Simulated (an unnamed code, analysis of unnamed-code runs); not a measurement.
# Preparing KAuF4 (I4/mcm) as a host crystal

Aim: the runs on the perfect crystal KAuF4 (I4/mcm) that a defect calculation needs first.

Method: plane-wave PAW DFT, LDA; relaxation of the host's cell and atoms, in the first sound run; inputs show where later runs differ, in the unnamed code.

Report form: the programs' logs are mostly left out.

**1. Starting point**

Symmetry: I4/mcm, No. 140, tetragonal system. The conventional cell has a = 6.005 Å, b = 6.005 Å, c = 11.328 Å, α = 90.00°, β = 90.00°, γ = 90.00°. K has 8 F at 2.69 Å nearest. Nearest to Au lie 4 F at 1.94 Å. Nearest to F lie 1 Au at 1.94 Å and 2 K at 2.69 Å. Farther neighbours and most contacts between anions are not listed.

**2. Host cell relaxation**

Cell and atoms are relaxed together, until forces and stress fall under their thresholds.

File cell/input.yaml:

```yaml
crystal:
  lattice:
    - [-3.002541, 3.002541, 5.6639012]
    - [3.002541, -3.002541, 5.6639012]
    - [3.002541, 3.002541, -5.6639012]
  atoms:
    - { symbol: K, position: [0.75, 0.75, 0.0] }
    - { symbol: K, position: [0.25, 0.25, 0.0] }
    - { symbol: Au, position: [0.0, 0.5, 0.5] }
    - { symbol: Au, position: [0.5, 0.0, 0.5] }
    - { symbol: F, position: [0.95683831, 0.45683831, 0.17378484] }
    - { symbol: F, position: [0.71694653, 0.21694653, 0.17378484] }
    - { symbol: F, position: [0.04316169, 0.54316169, 0.82621516] }
    - { symbol: F, position: [0.54316169, 0.71694653, 0.5] }
    - { symbol: F, position: [0.28305347, 0.78305347, 0.82621516] }
    - { symbol: F, position: [0.78305347, 0.95683831, 0.5] }
    - { symbol: F, position: [0.45683831, 0.28305347, 0.5] }
    - { symbol: F, position: [0.21694653, 0.04316169, 0.5] }
basis:
  ecutwfc: 420
  xc_grid: 2
hamiltonian:
  xc: lda
kpoints:
  mp_grid: { grid: [7, 7, 7] }
scf:
  occupations: { method: fixed }
  max_iter: 100
relax:
  f_tol: 0.005
  max_steps: 60
  cell: {}
output:
  forces: true
  stress: true
checkpoint:
  write: "../cell.run"
  compress: false
  write_wavefunctions: false
  write_every: 100000
```

Started as:

```
$ dft run input.yaml --threads 4 --pin off --max-ram 7536MiB --backend cpu --events-out ev --progress --plain --runs-dir out
```

Elapsed: 50 s, on 4 threads of Arm Neoverse V1, shared host; peak memory 0.86 GiB.

The steps of the relaxation:

| step | energy less that of the first step (eV) | largest force component (eV/Å) | pressure (GPa) | volume (Å³) |
| --- | --- | --- | --- | --- |
| 1 | 0.0000 | 0.3418 | -4.19 | 204.25 |
| 2 | -0.2345 | 0.0671 | 0.46 | 185.75 |
| 3 | -0.2246 | 0.0038 | -0.11 | 189.96 |
| 4 | -0.2271 | 0.0009 | -0.01 | 189.48 |
| 5 | -0.1827 | 0.0015 | -0.46 | 189.48 |
| 6 | -0.1961 | 0.0033 | 0.02 | 187.28 |
| 7 | -0.1864 | 0.0032 | -0.04 | 187.28 |
| 8 | -0.1879 | 0.0005 | -0.01 | 187.00 |
| 9* | -0.1865 | 0.0005 | -0.01 | 187.00 |

Relaxation steps marked * repeat the geometry before them on a plane-wave basis chosen anew for their cell, so energy and pressure can jump there. The log counts 3 steps on a newly chosen plane-wave basis, not all of them marked here; energy and pressure can jump at such steps.

The run keeps the 16 symmetry operations that it works with, so distortions that break them were not tested.

| conventional cell, symmetrised | before | after | change |
| --- | --- | --- | --- |
| a (Å) | 6.005 | 5.797 | -3.5 % |
| b (Å) | 6.005 | 5.797 | -3.5 % |
| c (Å) | 11.328 | 11.128 | -1.8 % |
| volume (Å³/atom) | 17.02 | 15.58 | -8.4 % |

The atoms that moved most (Å, as changes of fractional coordinates times the final cell):

| atom | dx | dy | dz | length |
| --- | --- | --- | --- | --- |
| F9 | 0.023 | 0.023 | 0.002 | 0.033 |
| F8 | -0.023 | 0.023 | -0.002 | 0.033 |
| F10 | -0.023 | 0.023 | 0.002 | 0.033 |
| F12 | 0.023 | -0.023 | -0.002 | 0.033 |
| F5 | -0.023 | -0.023 | 0.002 | 0.033 |
| F11 | 0.023 | -0.023 | 0.002 | 0.033 |
| F6 | -0.023 | -0.023 | -0.002 | 0.033 |
| F7 | 0.023 | 0.023 | -0.002 | 0.033 |

Numbers from this step:

| Quantity | Value |
| --- | --- |
| pressure | -0.01354 GPa |

The relaxation ends with a largest force component of 5.3e-4 eV/Å and a pressure of -0.01 GPa.

**3. Primitive cell on a dense mesh**

A dense mesh gives the host's converged energy, against which the supercell's sampling is tested.

This step: plane-wave PAW DFT, LDA; single point of the host's primitive cell on a dense mesh (unnamed code).

File dense/input.yaml:

```yaml
crystal:
  lattice:
    - [-2.8986992287, 2.8986992287, 5.5638814457]
    - [2.8986992287, -2.8986992287, 5.5638814457]
    - [2.8986992287, 2.8986992287, -5.5638814457]
  atoms:
    - { symbol: K, position: [0.75, 0.75, 0.0] }
    - { symbol: K, position: [0.25, 0.25, 0.0] }
    - { symbol: Au, position: [0.0, 0.5, 0.5] }
    - { symbol: Au, position: [0.5, 0.0, 0.5] }
    - { symbol: F, position: [0.9530021566, 0.4530021566, 0.1658045749] }
    - { symbol: F, position: [0.7128024183, 0.2128024183, 0.1658045749] }
    - { symbol: F, position: [0.0469978434, 0.5469978434, 0.8341954251] }
    - { symbol: F, position: [0.5469978434, 0.7128024183, 0.5] }
    - { symbol: F, position: [0.2871975817, 0.7871975817, 0.8341954251] }
    - { symbol: F, position: [0.7871975817, 0.9530021566, 0.5] }
    - { symbol: F, position: [0.4530021566, 0.2871975817, 0.5] }
    - { symbol: F, position: [0.2128024183, 0.0469978434, 0.5] }
basis:
  ecutwfc: 420
  xc_grid: 2
hamiltonian:
  xc: lda
kpoints:
  mp_grid: { grid: [7, 7, 7] }
scf:
  occupations: { method: fermi_dirac, width: 0.01 }
  max_iter: 80
```

It took 5.1 s on 4 threads; peak memory 0.79 GiB; 19 s of CPU time.

**4. Self-consistent run**

This step: plane-wave PAW DFT, LDA; single point of the defect-free supercell, a test of its k-points (unnamed code).

System of this step: KAuF4 (I4/mcm). The cell holds 48 atoms: 8 K, 8 Au and 32 F. Cell: a = 8.199 Å, b = 8.199 Å, c = 11.128 Å, α = 90.0°, β = 90.0°, γ = 90.0°.

File pristine.sampling/input.yaml:

```yaml
crystal:
  lattice:
    - [5.7973984573, 5.7973984573, 0.0]
    - [-5.7973984573, 5.7973984573, 0.0]
    - [0.0, 0.0, 11.1277628913]
  atoms:
    - { symbol: K, position: [0.0, 0.0, 0.75] }
    - { symbol: K, position: [0.0, 0.5, 0.25] }
    - { symbol: K, position: [0.5, 0.0, 0.25] }
    - { symbol: K, position: [0.5, 0.5, 0.75] }
    - { symbol: K, position: [0.0, 0.0, 0.25] }
    - { symbol: K, position: [0.0, 0.5, 0.75] }
    - { symbol: K, position: [0.5, 0.0, 0.75] }
    - { symbol: K, position: [0.5, 0.5, 0.25] }
[... 36 atom lines left out ...]
    - { symbol: F, position: [0.25, 0.0829022875, 0.8799001309] }
    - { symbol: F, position: [0.25, 0.5829022875, 0.3799001309] }
    - { symbol: F, position: [0.75, 0.0829022875, 0.3799001309] }
    - { symbol: F, position: [0.75, 0.5829022875, 0.8799001309] }
basis:
  ecutwfc: 420
  xc_grid: 2
hamiltonian:
  xc: lda
kpoints:
  mp_grid: { grid: [1, 1, 1] }
scf:
  occupations: { method: fermi_dirac, width: 0.01 }
  max_iter: 80
```

The job ended after 3.3 s (4 threads; peak memory 0.85 GiB; 12 s of CPU time).

This step gave:

```yaml
energy_over_dense_mesh: -0.002171 eV/atom
```

**5. Defect free supercell relaxed from its symmetric sites**

This cell, the one that will hold the defects, is built from the relaxed host. Its coarser k-points can move the atoms a little, so it is relaxed from the symmetric sites, as the reference for the test of stability.

This step: plane-wave PAW DFT, LDA; relaxation of the defect-free supercell from its symmetric sites (unnamed code).

pristine.symmetric/input.yaml, as its differences from pristine.sampling/input.yaml of step 4:

```diff
@@ -64 +64,12 @@
   max_iter: 80
+output:
+  forces: true
+relax:
+  f_tol: 0.01
+  max_steps: 60
+  escape_saddle: false
+checkpoint:
+  write: "../pristine.symmetric.run"
+  compress: false
+  write_wavefunctions: false
+  write_every: 100000
```

Run time: 5.2 s. Hardware: 4 threads; peak memory 0.86 GiB.

Hardly anything moved in the relaxation; the energy changed by under 0.2 meV an atom.

**6. Defect free supercell relaxed from displaced atoms**

This step: plane-wave PAW DFT, LDA; relaxation of the defect-free supercell from random displacements, a test of the host's stability (unnamed code).

pristine.rattled/input.yaml, as its differences from pristine.symmetric/input.yaml of step 5:

```diff
@@ -68,6 +68,6 @@
   f_tol: 0.01
-  max_steps: 60
-  escape_saddle: false
+  max_steps: 120
+  random_displacement: { amplitude: 0.08, seed: 57 }
 checkpoint:
-  write: "../pristine.symmetric.run"
+  write: "../pristine.rattled.run"
   compress: false
```

Run time: 26 s. Hardware: 4 threads; peak memory 0.86 GiB; 99 s of CPU time.

The steps of the relaxation:

| step | energy less that of the first step (eV) | largest force component (eV/Å) |
| --- | --- | --- |
| 1 | 0.0000 | 3.9473 |
| 2 | -1.5563 | 0.7217 |
| 3 | -1.6586 | 0.0087 |
| 4 | -1.6586 | 0.0085 |
| 5 | -1.6592 | 0.0084 |
| 6 | -1.6595 | 0.0045 |
| 7 | -1.6597 | 0.0028 |

The atoms that moved most (Å, from the sites as typed, ahead of the random displacement, the mean shift of all atoms taken out):

| atom | dx | dy | dz | length |
| --- | --- | --- | --- | --- |
| F33 | 0.007 | 0.007 | -0.009 | 0.013 |
| F21 | -0.006 | -0.007 | 0.010 | 0.013 |
| F22 | -0.004 | -0.006 | 0.006 | 0.009 |
| F34 | 0.003 | 0.004 | -0.007 | 0.009 |
| F17 | 0.004 | 0.005 | 0.006 | 0.008 |
| F20 | -0.005 | -0.003 | -0.005 | 0.008 |
| F39 | -0.003 | 0.004 | -0.005 | 0.007 |
| F25 | -0.003 | -0.004 | -0.005 | 0.007 |

The relaxation ends 35 meV an atom lower than the displaced start, with a largest force component of 0.0028 eV/Å.

**7. Outcome**

```
primitive cell vectors, lengths                                      : 6.911, 6.911, 6.911 Å
supercell relaxed in its symmetry less the displaced and relaxed one : 0.000 eV
energy an atom at the zone centre alone less that on the dense mesh  : -0.002 eV
```

What this shows: Step 2: The cell shrank by 8.4 % in volume. Step 2: First to last step the energy falls by 0.186 eV, across changes of basis; the largest move, 0.033 Å, is that of F9 and 7 other atoms alike. Step 6: The energy fell by 1.660 eV from the randomly displaced start; against the sites as typed, F33 ends farthest off, by 0.01 Å, once the mean shift is taken out. The displaced cell ends within 0.01 eV of the symmetric one relaxed in its symmetry, so no lower structure shows in this supercell. All at zero temperature.

[Logs are printed without paths, hosts, clocks, repeated set-up lines and the standing remarks that a program may print on its own settings, such as how far it seeks lower states.]

[Hosts, paths, dates, database ids (printed as entryN), source tags and the programs' standing remarks are cut or masked in the printed files.]

[Runs of the host that timed out are not shown.]

[For some hosts the program warned that the k-mesh of the response run may be too coarse for force constants and the static dielectric constant; such warnings are not always shown.]
